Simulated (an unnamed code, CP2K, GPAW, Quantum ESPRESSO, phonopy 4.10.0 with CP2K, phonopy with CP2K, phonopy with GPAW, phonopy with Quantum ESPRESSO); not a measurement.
# GaP (F-43m): zone-centre modes from displaced atoms, part 2 of 2

Wanted: relaxed cell and Γ modes of GaP (F-43m), from more than one program.

Quantum ESPRESSO 7.5; DFT PBE, scalar-relativistic, plane waves, PseudoDojo norm-conserving pseudopotentials (first level; the others are named where they enter).

So far. Step 12 (The two compared: Quantum ESPRESSO PBE PseudoDojo 72 …): The largest difference on the solved modes is 3.0 cm⁻¹, 0.87 % of the first level's highest frequency.

## Step 13: Displaced cells, CP2K GFN1-xTB

Extended tight binding keeps a minimal basis and fitted matrix elements, to save cost against DFT; its parameters were fitted to molecules.

This step: GFN1-xTB tight binding, periodic (CP2K 2026.2).

forces.py reads:

```python
import os
import numpy as np
from ase.io import read, write
from ase.calculators.cp2k import CP2K
from glob import glob

INP = '''&FORCE_EVAL
 &DFT
  &QS
   METHOD xTB
   EPS_DEFAULT 1E-12
   &XTB
    GFN_TYPE 1
    DO_EWALD T
    CHECK_ATOMIC_CHARGES F
   &END
  &END
  &POISSON
   &EWALD
    EWALD_TYPE SPME
    ALPHA 1.0
    GMAX 75
   &END
  &END
  &KPOINTS
   SCHEME MONKHORST-PACK 8 8 8
   GAMMA_CENTERED T
  &END
  &SCF
   EPS_SCF 1E-6
   SCF_GUESS ATOMIC
   ADDED_MOS 8
   &DIAGONALIZATION
   &END
   &MIXING
    METHOD BROYDEN_MIXING
    ALPHA 0.2
    NBUFFER 10
   &END
   &SMEAR
    METHOD FERMI_DIRAC
    ELECTRONIC_TEMPERATURE 300
   &END
  &END
 &END
&END'''

def calculator(label):
    return CP2K(command='mpirun -n 4 cp2k.psmp -s', label=label, xc=None, basis_set=None, basis_set_file=None, potential_file=None,
                pseudo_potential=None, cutoff=None, max_scf=200, poisson_solver=None, stress_tensor=False, print_level='MEDIUM', inp=INP)

forces = []
for name in sorted(glob('POSCAR-*')):
    atoms = read(name, format='vasp')
    atoms.calc = calculator(name.replace('POSCAR', 'disp'))
    forces.append(atoms.get_forces())
    print(name, 'energy', round(atoms.get_potential_energy(), 6), 'eV  largest force', round(float(abs(forces[-1]).max()), 5), 'eV/A', flush=True)
    atoms.calc.close()
np.save('forces.npy', np.array(forces))
```

POSCAR reads:

```
Ga P 
 1.0000000000000000
     0.0000000000000000    2.7541119999999997    2.7541120000000001
     2.7541120000000001    0.0000000000000000    2.7541119999999992
     2.7541120000000001    2.7541119999999992    0.0000000000000000
 Ga  P  
   1   1
Direct
  0.0000000000000000  0.0000000000000000  0.0000000000000000
  0.2500000000000000  0.2500000000000001  0.2500000000000000
```

displace.py reads:

```python
import phonopy
from phonopy.interface.calculator import read_crystal_structure, write_supercells_with_displacements

cell, info = read_crystal_structure('POSCAR', interface_mode='vasp')
ph = phonopy.Phonopy(cell, supercell_matrix=[1, 1, 1], primitive_matrix='P')
ph.generate_displacements(distance=0.03)
write_supercells_with_displacements('vasp', ph.supercell, ph.supercells_with_displacements)
ph.save('phonopy_disp.yaml')
print(len(ph.supercells_with_displacements), 'displaced supercells of', len(ph.supercell), 'atoms')
```

The run is started by

```
> python displace.py
> python forces.py
```

Numbers from this step:

* net force left over, by displaced cell: 0, 0 eV/Å

The largest force component is 0.25 eV/Å.

## Step 14: Force constants by phonopy, CP2K GFN1-xTB

phonons.py reads:

```python
import numpy as np
import phonopy

ph = phonopy.load('phonopy_disp.yaml', produce_fc=False, is_nac=False)
f = np.load('forces.npy')
ph.forces = f - f.mean(axis=1, keepdims=True)
ph.produce_force_constants()
ph.symmetrize_force_constants()
ph.run_qpoints([[0, 0, 0]])
print('THz', np.round(ph.qpoints.frequencies[0], 3))
ph.set_irreps([0, 0, 0], degeneracy_tolerance=0.05)
ph.show_irreps()
```

The run is started by

```
> python phonons.py
```

Numbers from this step:

* highest optical zone-centre mode (no LO-TO term): 388.0 cm⁻¹
* lowest optical zone-centre mode: 388.0 cm⁻¹

No LO-TO term; unit eigenvectors of the mass-weighted matrix. The modes at Γ (shares of kinetic energy by element, %):

```tsv
mode	frequency (cm⁻¹)	symmetry	Ga %	P %
1	0.0	T2	69	31
2	0.0	T2	69	31
3	0.0	T2	69	31
4	388.0	T2	31	69
5	388.0	T2	31	69
6	388.0	T2	31	69
```

The highest optical mode goes from 345 cm⁻¹ in the first level to 388 cm⁻¹ in the same cell, which was relaxed with PBE and not with GFN1-xTB.

## Step 15: The two compared: Quantum ESPRESSO PBE PseudoDojo 72 (own cell) and CP2K GFN1-xTB

Numbers from this step:

```yaml
root_mean_square_difference: 42.99 cm⁻¹
largest_difference: 42.99 cm⁻¹
```

Optical modes, paired by symmetry label. Frequencies side by side, by row:

```tsv
q (reciprocal lattice)	mode	Quantum ESPRESSO PBE PseudoDojo 72 (own cell) (cm⁻¹)	CP2K GFN1-xTB (cm⁻¹)
0 0 0	4	345	388
0 0 0	5	345	388
0 0 0	6	345	388
```

The largest difference on the solved modes is 43.0 cm⁻¹, 12 % of the first level's highest frequency, on a mode that goes from 345 to 388 cm⁻¹.

## Step 16: All levels side by side

Results are set side by side.

Optical modes at the zone centre, no LO-TO term. Levels:

```tsv
level	volume (Å³/atom)	highest (cm⁻¹)	median (cm⁻¹)	lowest optical (cm⁻¹)	imaginary modes
Quantum ESPRESSO PBE PseudoDojo 72 (own cell)	20.89	345	345	345	0
GPAW PBE 500 (own cell)	21.3	352.9	352.9	352.9	0
CP2K PBE DZVP-MOLOPT-SR-GTH 1200	20.89	348	348	348	0
CP2K GFN1-xTB	20.89	388	388	388	0
```

The highest mode spans 345.0 to 388.0 cm⁻¹ over the rows.

## Step 17: Outcome

```
space group after relaxation                                                   : F-43m
highest and lowest optical mode, Quantum ESPRESSO PBE PseudoDojo 72 (own cell) : 345 and 345 cm⁻¹
highest and lowest optical mode, GPAW PBE 500 (own cell)                       : 353 and 353 cm⁻¹
highest and lowest optical mode, CP2K PBE DZVP-MOLOPT-SR-GTH 1200              : 348 and 348 cm⁻¹
highest and lowest optical mode, CP2K GFN1-xTB                                 : 388 and 388 cm⁻¹
highest optical zone-centre mode (no LO-TO term) (first level)                 : 345.0 cm⁻¹
```

In words: With Quantum ESPRESSO PBE the optical modes of GaP at the zone centre lie at 345 cm⁻¹, so it is stable at Γ. Without the LO-TO term the highest polar mode is the transverse one. In the first level's cell, CP2K PBE DZVP-MOLOPT-SR-GTH 1200 misses Quantum ESPRESSO PBE PseudoDojo 72 by 0.87 %, and CP2K GFN1-xTB, the farthest, misses it by 12 % of its highest frequency (root mean square). Each in its own relaxed cell, GPAW PBE 500 misses Quantum ESPRESSO PBE PseudoDojo 72 by 2.3 % of its highest frequency (root mean square). Of the further levels GPAW PBE 500 (own cell) and CP2K PBE DZVP-MOLOPT-SR-GTH 1200 stand closest, 1.4 % apart by the same measure. Where modes are paired by rank, a crossing of modes can hide larger changes than these shares show. No row of the table has an imaginary mode at the zone centre; other wavevectors were not solved. No LO-TO term was added to the displaced-cell results, so polar modes near Γ lack their splitting. Fitted and semiempirical models are trusted only near the systems that they were fitted to. These are harmonic frequencies at zero temperature: anharmonic shifts and linewidths and thermal expansion are left out.

[Host names and launcher messages were left out of these logs when they were recorded.]

[Logs are printed without paths, hosts, clocks, repeated set-up lines and the standing remarks that a program may print on its own settings, such as how far it seeks lower states.]

[Hosts, paths, dates, database ids (printed as entryN), source tags and the programs' standing remarks are cut or masked in the printed files.]
